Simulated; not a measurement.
# InS (model structure): what the settings do to the optical spectrum, part 2 of 2

Settings are changed, step by step, from a base run on InS (model structure). The cell was made here by substitution or stacking, whether or not such a phase is known.

DFT, PBE, plane-wave PAW, default files, scalar-relativistic, independent-particle optical response without local fields.

So far. Step 4 (Functional PBEsol): The static polarisability goes from 4.20 to 4.34 Å, the least direct gap goes from 1.73 to 1.67 eV, the onset goes from 2.33 to 2.26 eV and the strongest peak goes from 4.76 to 4.72 eV, at 1.6 times the base run's time. Step 5 (Coarser mesh, 9×9×1): The static polarisability stays at 4.20 Å, the least direct gap stays at 1.73 eV, the onset stays at 2.33 eV and the strongest peak hardly moves (4.755 to 4.755 eV), in 48 % of the base run's time.

### 7. Spin-orbit coupling (continued)

Level of this step: DFT, PBE, plane-wave PAW, default files, with spin-orbit coupling, independent-particle optical response without local fields.

The absorbance of the free sheet has structure finer than the step of the table below, so its rows give means over 0.5 eV, whole bins alone (the curve runs from 0 to 12 eV). Peaks (eV: height): base run 3.55: 12.9, 4.75: 24.9, 6.75: 21.9, 9.50: 9.61; spin-orbit coupling 3.55: 12.7, 4.75: 24.9, 6.70: 21.5, 9.50: 9.49.

The runs together. Absorbance of the free sheet against photon energy; means over each step:

```tsv
photon energy (eV)	base run (%)	spin-orbit coupling (%)
1.5	0	0.00219
2.0	0.0127	0.0293
2.5	1.73	1.71
3.0	5.45	5.48
3.5	10.4	10.4
4.0	10.1	10.0
4.5	23.5	23.6
5.0	19.9	19.9
5.5	12.8	13.0
6.0	13.2	13.5
6.5	18.4	17.9
7.0	15.6	15.8
7.5	11.6	11.2
8.0	10.4	10.5
8.5	7.68	7.72
9.0	5.81	5.82
9.5	8.54	8.47
10.0	7.79	7.80
10.5	5.45	5.50
11.0	4.73	4.74
11.5	3.94	3.96
```

The static polarisability stays at 4.20 Å, the least direct gap stays at 1.73 eV, the onset hardly moves (2.327 to 2.324 eV) and the strongest peak stays at 4.76 eV, at 8.3 times the base run's time.

### 8. Open boundary along the normal

Images of the sheet along the normal can still act on each other, so their distance or their coupling is changed.

This step: DFT, PBE, plane-wave PAW, default files, scalar-relativistic, independent-particle optical response without local fields.

The input, input.yaml:

```yaml
crystal:
  lattice:
    - [3.9233446227, 2.9e-09, 0.0]
    - [5.8850169315, 3.3977161154, 0.0]
    - [0.0, 0.0, 20.18]
  atoms:
    - { symbol: In, position: [0.0, 0.0, 0.5700517149] }
    - { symbol: In, position: [0.0, 0.0, 0.4299482851] }
    - { symbol: S, position: [0.0, 0.6666666667, 0.6282851258] }
    - { symbol: S, position: [0.0, 0.6666666667, 0.3717148742] }
  periodic: [true, true, false]
kpoints:
  mp_grid: { grid: [13, 13, 1] }
scf:
  occupations: { method: fixed }
hamiltonian:
  xc: pbe
  pseudopotentials: { kind: paw }
output:
  optics:
    e_range: [0, 12]
    de: 0.05
    sigma: 0.15
    nscf_kmesh: { grid: [24, 24, 1] }
    bands: { spectra_wanted_up_to: 12 }
```

On the command line:

```
$ dft run input.yaml --threads 4 --pin off --max-ram 8192MiB --backend cpu --events-out ev --progress --plain --runs-dir out
```

Numbers of over 12 decimals in the logs are rounded to 6 here.

The log of the run:

```text
[...]
Crystal: 4 atoms, lattice volume = 455.303 Å³
Basis set: ecut = 420 eV, 9043 PW (Γ)
Bands: 23, of which v1, the nominal top of the filled ones, is band 19 counted from 1 (18 counted from 0)
[...]
k-points: 21 of 169 (time reversal used)
[...]
SCF 1 converged in 10 iterations: F = -13001.944606 eV  dr2 = 8.62e-13
[...]
SCF converged after 10 iterations
Free energy (F): -13001.944606 eV
[...]
Fermi energy:    -6.348122 eV
[...]
(head of the table of spectra)
# eps_inf(xx yy zz) = 2.545338 2.545338 2.640338
# eps_inf_bands = all
# eps_inf_summed_bands(xx yy zz) = 2.514050 2.514050 2.608584
# eps_inf_completed(xx yy zz) = 2.545338 2.545338 2.640338
# k_sum = mesh_cells
# eps2_relative_error = 0.0054
# eps_inf_relative_error = 0.0040
# f_sum_n_eff(xx yy zz) = 19.780599 19.780599 19.675178 of n_electrons = 38.000000
# f_sum_n_eff_momentum_only(xx yy zz) = 19.567132 19.567132 19.481154
# n_bands = 71
# n_bands_set_by = photon_energy
# valid_up_to_ev = 17.686209
# evaluated_top_ev = 34.400000
# all_electron_strengths = true
# band_completion = completed
# lanczos_steps = 7
# wanted_up_to_ev = 12.000000
# change_inside_cells = 0.0001 (estimated)
```

Run time: 1.9 min. Hardware: 4 threads of Intel Xeon 6975P-C (Granite Rapids), shared host; peak memory 2.3 GiB; 5.9 min of CPU time.

Numbers from this step:

| Quantity | Value |
| --- | --- |
| static polarisability along x | 4.200 Å |
| onset (0.5 % absorbance, or the direct gap if higher) | 2.327 eV |
| strongest absorbance peak | 4.755 eV |
| peak absorbance | 24.89 % |
| least direct gap on the mesh | 1.731 eV |
| bands summed | 71 |
| spectra valid up to | 17.69 eV |
| program's estimate of the k-sum error in Im epsilon | 0.54 % |
| electrons in the f-sum | 19.78 |

The absorbance of the free sheet has structure finer than the step of the table below, so its rows give means over 0.5 eV, whole bins alone (the curve runs from 0 to 12 eV). Peaks (eV: height): base run 3.55: 12.9, 4.75: 24.9, 6.75: 21.9, 9.50: 9.61; open boundary along the normal 3.55: 12.9, 4.75: 24.9, 6.70: 21.9, 9.45: 9.40.

The runs together. The absorbance of the free sheet by photon energy; means over each step:

```tsv
photon energy (eV)	base run (%)	open boundary along the normal (%)
1.5	0	0
2.0	0.0127	0.0127
2.5	1.73	1.73
3.0	5.45	5.45
3.5	10.4	10.4
4.0	10.1	10.1
4.5	23.5	23.5
5.0	19.9	19.9
5.5	12.8	12.8
6.0	13.2	13.2
6.5	18.4	18.4
7.0	15.6	15.7
7.5	11.6	11.5
8.0	10.4	10.7
8.5	7.68	7.35
9.0	5.81	5.95
9.5	8.54	8.52
10.0	7.79	7.83
10.5	5.45	5.38
11.0	4.73	4.92
11.5	3.94	3.83
```

The static polarisability stays at 4.20 Å, the least direct gap stays at 1.73 eV, the onset stays at 2.33 eV and the strongest peak stays at 4.76 eV, at 2.3 times the base run's time.

### 9. Cost and result

Missteps, static runs and runs along another axis are left out of this table.

Times are for 4 threads of Intel Xeon 6975P-C (Granite Rapids), shared host. Results by setting:

```tsv
no.	run	static polarisability along x (Å)	least direct gap on the mesh (eV)	onset (0.5 % absorbance, or the direct gap if higher) (eV)	strongest absorbance peak (eV)	time	memory (GiB)
1	spectrum	4.200	1.731	2.327	4.755	50 s	1.6
2	functional PBEsol	4.343	1.665	2.261	4.718	81 s	1.6
3	coarser mesh, 9×9×1	4.200	1.731	2.327	4.755	24 s	1.0
4	spin-orbit coupling	4.202	1.729	2.324	4.758	6.9 min	4.3
5	open boundary along the normal	4.200	1.731	2.327	4.755	1.9 min	2.3
```

### 10. What came out

```yaml
static_polarisability_along_x: 4.20 Å
onset_0p5_absorbance_or_the_direct_gap_if_higher: 2.33 eV
strongest_absorbance_peak: 4.76 eV
peak_absorbance: 24.9 %
```

What this shows: The static polarisability, missteps apart, moves most in “functional PBEsol” (+3 %). It changes by under 1 % in “spin-orbit coupling”, “coarser mesh, 9×9×1” and “open boundary along the normal”. The absorbance passes 0.5 % only at 2.33 eV, 0.60 eV above the least direct gap: the lowest transitions are weak or forbidden for this polarisation, or few states take part. Across the runs of step 9 the static polarisability along x runs from 4.20 Å (coarser mesh, 9×9×1) to 4.34 Å (functional PBEsol), while the wall time spans a factor of 17. Excitons and phonon-assisted transitions are missing, and so are local fields; PBE gaps are as a rule too small, which pulls the onset down and the polarisability up. In the base run ε includes the program's bounded estimate of what the bands above those summed add. Spin-orbit coupling is left out of the base run although heavy atoms are present. In the base run the cell is 20.2 Å high, and the in-plane polarisability is (ε − 1) times that height over 4π; a run in another cell uses its own height. Besides steps told in other documents, this task had 1 step that the program refused or didn't finish; those not told in a step above aren't shown.

[Logs are printed without paths, hosts, clocks, repeated set-up lines and the standing remarks that a program may print on its own settings, such as how far it seeks lower states.]

[Hosts, paths, dates, database ids (printed as entryN), source tags and the programs' standing remarks are cut or masked in the printed files.]
